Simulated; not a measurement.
**Sb2S3 (Stibnite): the dielectric response by several routes**

Wanted: ε∞ of Sb2S3 (Stibnite) from perturbation theory, a sum over states and the RPA step of G0W0, with cost.

Main program and level: unnamed code; linear response on PBE, plane waves, PAW.

Most raw output is cut from this account.

### Step 1. Set-up

Symmetry: Pnma, No. 62, orthorhombic system. Conventional cell: a = 11.311 Å, b = 3.839 Å, c = 11.223 Å, α = 90.00°, β = 90.00°, γ = 90.00°. Nearest to Sb lie 6 S at 2.52 to 3.16 Å. Nearest to Sb lie 5 S at 2.46 to 2.85 Å. Nearest to S lie 3 Sb at 2.52 to 2.68 Å. S has 5 Sb at 2.46 to 3.11 Å nearest. S has 3 Sb at 2.54 to 3.16 Å nearest. Farther neighbours and most contacts between anions are not listed.

The cell and positions come from the Crystallography Open Database and are kept as given unless a step says otherwise. Spin-orbit coupling is left out unless a step names it. The default PAW set here is soft_2. Its files were made with PBE.

### Step 2. Response to a homogeneous field

ε∞ sets how strongly the crystal screens. Perturbation theory gives it with local fields and without a sum over empty bands.

This step: dielectric response by perturbation theory, PBE, plane waves, PAW.

input.yaml

```yaml
crystal:
  lattice:
    - [11.311, 0.0, 0.0]
    - [0.0, 3.8389, 0.0]
    - [0.0, 0.0, 11.223]
  atoms:
    - { symbol: Sb, position: [0.47061, 0.25, 0.32595] }
    - { symbol: Sb, position: [0.02939, 0.75, 0.82595] }
    - { symbol: Sb, position: [0.97061, 0.25, 0.17405] }
    - { symbol: Sb, position: [0.52939, 0.75, 0.67405] }
    - { symbol: Sb, position: [0.35059, 0.75, 0.03602] }
    - { symbol: Sb, position: [0.14941, 0.25, 0.53602] }
    - { symbol: Sb, position: [0.85059, 0.75, 0.46398] }
    - { symbol: Sb, position: [0.64941, 0.25, 0.96398] }
    - { symbol: S, position: [0.29214, 0.25, 0.19181] }
    - { symbol: S, position: [0.20786, 0.75, 0.69181] }
    - { symbol: S, position: [0.79214, 0.25, 0.30819] }
    - { symbol: S, position: [0.70786, 0.75, 0.80819] }
    - { symbol: S, position: [0.5498, 0.75, 0.123] }
    - { symbol: S, position: [0.9502, 0.25, 0.623] }
    - { symbol: S, position: [0.0498, 0.75, 0.377] }
    - { symbol: S, position: [0.4502, 0.25, 0.877] }
    - { symbol: S, position: [0.3751, 0.75, 0.4389] }
    - { symbol: S, position: [0.1249, 0.25, 0.9389] }
    - { symbol: S, position: [0.8751, 0.75, 0.0611] }
    - { symbol: S, position: [0.6249, 0.25, 0.5611] }
kpoints:
  mp_grid: { grid: [2, 6, 2] }
hamiltonian:
  xc: pbe
scf:
  occupations: { method: fixed }
dielectric: {}
```

Launch:

```bash
dft run input.yaml --threads 32 --pin off --max-ram 129024MiB --backend cuda --events-out ev --progress --plain --runs-dir out --devices 1 --max-vram 157GiB  # rebuilt from the run's record
```

It took 20 s on 1 × NVIDIA GB200 with 32 threads of Arm Neoverse V2, shared host; peak memory 16 GiB; 4.9 min of CPU time.

This step gave:

```
stated error of ε∞ : 0.096
```

One over ε∞ averages 0.08, well under the quarter of exact exchange in PBE0, which by this rule of thumb may open the gap too far.

High-frequency dielectric tensor:

```
 8.91  0.00  0.00
 0.00 15.36  0.00
 0.00  0.00 13.74
```

Born effective charge (e), principal values of the symmetric part by kind of site:

| atom | atoms with these values | low | middle | high | mean |
| --- | --- | --- | --- | --- | --- |
| Sb1 | 4 | 1.83 | 5.25 | 6.26 | 4.44 |
| Sb5 | 4 | 2.74 | 3.98 | 6.69 | 4.47 |
| S9 | 4 | -3.68 | -3.35 | -1.18 | -2.74 |
| S13 | 4 | -3.75 | -3.70 | -1.67 | -3.04 |
| S17 | 4 | -4.56 | -3.59 | -1.27 | -3.14 |

In full for S13:

```
-2.04  0.00  0.82
 0.00 -3.70  0.00
 0.76  0.00 -3.38
```

### Step 3. Independent-particle spectrum

The independent-particle spectrum shows where the oscillator strength lies, before excitons and local fields.

This step: independent-particle optics on PBE, plane waves, PAW.

Changes to input.yaml since step 2:

```diff
@@ -32,2 +32,4 @@
   occupations: { method: fixed }
-dielectric: {}
+  n_extra_bands: 334
+output:
+  optics: { e_range: [0, 25], de: 0.1, sigma: 0.2 }
```

The job ended after 16 s (1 × NVIDIA GB200 with 32 threads; peak memory 9.6 GiB; 2.3 min of CPU time).

Numbers from this step:

| Quantity | Value |
| --- | --- |
| ε∞ without local fields (xx, yy, zz) | 11.44, 16.29, 15.61 |
| electrons in the f-sum (xx, yy, zz) | 166.9, 166.8, 166.2 |
| bands in the explicit sum (the static value is completed to all bands) | 430 |

The sum gives ε∞ = 11.44, 16.29 and 15.61 without local fields.

Independent particles, no local fields, Gaussian width 0.2 eV. The ε₂ by photon energy; read off at these points:

| photon energy (eV) | xx | yy | zz |
| --- | --- | --- | --- |
| 0.0 | 0 | 0 | 0 |
| 1.0 | 0.00350 | 1.6e-4 | 0.00625 |
| 2.0 | 5.19 | 11.1 | 9.40 |
| 2.8 | 10.6 | 34.6 | 24.4 |
| 3.0 | 12.0 | 29.7 | 28.7 |
| 3.5 | 15.6 | 19.9 | 26.2 |
| 4.0 | 14.0 | 13.5 | 16.6 |
| 5.0 | 11.4 | 7.80 | 7.40 |
| 6.0 | 6.61 | 4.58 | 3.39 |
| 7.0 | 4.79 | 4.37 | 3.20 |
| 8.0 | 4.75 | 3.51 | 3.76 |
| 9.0 | 4.80 | 3.30 | 3.50 |
| 10.0 | 3.40 | 2.34 | 3.33 |
| 11.0 | 2.16 | 1.82 | 2.05 |
| 12.0 | 1.28 | 1.22 | 1.31 |
| 13.0 | 0.831 | 0.896 | 0.866 |
| 14.0 | 0.623 | 0.620 | 0.654 |
| 15.0 | 0.506 | 0.531 | 0.526 |
| 16.0 | 0.426 | 0.443 | 0.431 |
| 17.0 | 0.344 | 0.351 | 0.352 |
| 18.0 | 0.235 | 0.259 | 0.240 |
| 19.0 | 0.185 | 0.207 | 0.207 |
| 20.0 | 0.141 | 0.146 | 0.148 |
| 21.0 | 0.108 | 0.113 | 0.117 |
| 22.0 | 0.0908 | 0.0869 | 0.0900 |
| 23.0 | 0.0765 | 0.0689 | 0.0768 |
| 24.0 | 0.0665 | 0.0592 | 0.0708 |
| 25.0 | 0.0574 | 0.0506 | 0.0574 |

Independent particles, no local fields, Gaussian width 0.2 eV. Loss function against photon energy; read off at these points:

| photon energy (eV) | xx | yy | zz |
| --- | --- | --- | --- |
| 1.0 | 2.2e-5 | 0 | 2.0e-5 |
| 2.0 | 0.0178 | 0.00973 | 0.0133 |
| 3.0 | 0.0366 | 0.0337 | 0.0283 |
| 4.0 | 0.0659 | 0.0654 | 0.0488 |
| 5.0 | 0.0879 | 0.0965 | 0.0810 |
| 6.0 | 0.140 | 0.174 | 0.167 |
| 7.0 | 0.207 | 0.204 | 0.300 |
| 8.0 | 0.207 | 0.261 | 0.264 |
| 9.0 | 0.190 | 0.231 | 0.259 |
| 10.0 | 0.201 | 0.260 | 0.252 |
| 11.0 | 0.225 | 0.315 | 0.258 |
| 12.0 | 0.285 | 0.376 | 0.346 |
| 13.0 | 0.393 | 0.496 | 0.465 |
| 14.0 | 0.621 | 0.722 | 0.678 |
| 15.0 | 0.997 | 1.17 | 1.14 |
| 16.0 | 1.56 | 1.69 | 1.66 |
| 17.0 | 2.24 | 2.43 | 2.32 |
| 18.0 | 4.10 | 3.84 | 4.17 |
| 18.6 | 4.73 | 4.20 | 4.15 |
| 18.7 | 4.72 | 4.20 | 4.13 |
| 19.0 | 4.32 | 3.91 | 3.84 |
| 20.0 | 2.42 | 2.35 | 2.28 |
| 21.0 | 1.07 | 1.12 | 1.13 |
| 22.0 | 0.586 | 0.574 | 0.579 |
| 23.0 | 0.357 | 0.325 | 0.355 |
| 24.0 | 0.246 | 0.215 | 0.259 |
| 25.0 | 0.175 | 0.151 | 0.175 |

### Step 4. RPA screening from the G0W0 run

G0W0 replaces the xc potential by the self-energy, built once from these orbitals. Only a window of levels is corrected, while the sums run over the empty bands that the input names.

This step: G0W0 on PBE, plane waves, PAW.

Changes to input.yaml since step 3:

```diff
@@ -27,3 +27,3 @@
 kpoints:
-  mp_grid: { grid: [2, 6, 2] }
+  mp_grid: { grid: [2, 4, 2] }
 hamiltonian:
@@ -32,4 +32,7 @@
   occupations: { method: fixed }
-  n_extra_bands: 334
-output:
-  optics: { e_range: [0, 25], de: 0.1, sigma: 0.2 }
+gw:
+  n_empty_bands: 1454
+  ecut_chi: 120.0
+  qp_bands: [v2, c2]
+  qp_kpoints: band_edges
+  screening: { model: contour_deformation }
```

Elapsed: 70 s, on 1 × NVIDIA GB200 with 32 threads; peak memory 8.4 GiB.

Numbers from this step:

| Quantity | Value |
| --- | --- |
| bands summed | 1550 |
| RPA ε∞ on this mesh (eigenvalues) | 8.706, 13.04, 13.33 |
| plane waves in the screening matrix | 1471 |
| G0W0 gap on the mesh | 1.666 eV |
| k of the valence top | 0, 0, 0 |
| k of the conduction bottom | 0, 0, -0.5 |
| starting gap on the mesh | 1.310 eV |
| least direct G0W0 gap on the computed points | 1.708 eV |

The gap on the mesh goes from 1.31 eV to 1.67 eV, a correction of +0.36 eV. Between the two edge states, bare exchange in place of the xc potential would open the gap by 4.62 eV, and correlation takes back 4.26 eV.

Mean over the mesh in bins of 0.25 1/Å. Static inverse dielectric function, diagonal against length of q+G:

| length of q+G (Å⁻¹) | static inverse dielectric function, diagonal |
| --- | --- |
| 0.28 | 0.118 |
| 0.53 | 0.168 |
| 0.77 | 0.238 |
| 0.99 | 0.305 |
| 1.24 | 0.387 |
| 1.49 | 0.465 |
| 1.76 | 0.542 |
| 2.01 | 0.606 |
| 2.25 | 0.662 |
| 2.51 | 0.715 |
| 2.76 | 0.756 |
| 3.00 | 0.791 |
| 3.26 | 0.823 |
| 3.50 | 0.849 |
| 3.75 | 0.875 |
| 4.00 | 0.897 |
| 4.25 | 0.917 |
| 4.50 | 0.933 |
| 4.75 | 0.947 |
| 5.00 | 0.958 |
| 5.25 | 0.967 |
| 5.49 | 0.974 |

### Step 5. The values together

Times are wall times on 1 × NVIDIA GB200 with 32 threads of Arm Neoverse V2, shared host, good to a factor of about two.

| method | mesh | ε∞, low | middle | high | mean | time |
| --- | --- | --- | --- | --- | --- | --- |
| perturbation theory (local fields and xc kernel) | 2×6×2 (response on 576 points) | 8.91 | 13.74 | 15.36 | 12.67 | 20 s |
| sum over states (no local fields) | 2×6×2 | 11.44 | 15.61 | 16.29 | 14.45 | 16 s |
| RPA with local fields, on the GW mesh | 2×4×2 | 8.71 | 13.04 | 13.33 | 11.69 | 70 s |

### Step 6. Results

| Item | Value |
| --- | --- |
| perturbation theory (local fields and xc kernel) | 8.91, 13.74, 15.36 |
| sum over states (no local fields) | 11.44, 15.61, 16.29 |
| RPA with local fields, on the GW mesh | 8.71, 13.04, 13.33 |

What this shows: Mean Born effective charge: Sb1 4.44, Sb5 4.47, S9 -2.74, S13 -3.04, S17 -3.14 e. The ε₂ (xx) has its highest peak at 3.5 eV. The loss function (xx) has its highest peak at 18.6 eV. The sum without local fields gives 14.45 in the mean against 12.67 by perturbation theory; local fields lower ε∞ and the xc kernel gives part of it back, though the sum also carries the error of its own mesh. The RPA values on the 2×4×2 mesh average 0.92 times those of perturbation theory (means 11.69 and 12.67, which can hide unlike anisotropies). Without the xc kernel RPA should lie a little lower, as the mean does. PBE usually puts the gap too low, which tends to raise ε∞. Ions are clamped, so the lattice part of the static constant is not in these numbers.

[Paths, hosts, dates, memory and timing lines, banners, echoed tables and standing remarks are left out of the program output.]

[Logs are printed without paths, hosts, clocks, repeated set-up lines and the standing remarks that a program may print on its own settings, such as how far it seeks lower states.]

[Runs of the session that timed out or met a known fault of the program may be left out.]

[Cells called generated may have been cut or substituted from an entry of the Crystallography Open Database or the Materials Project.]

[Hosts, paths, dates, database ids (printed as entryN), source tags and the programs' standing remarks are cut or masked in the printed files.]
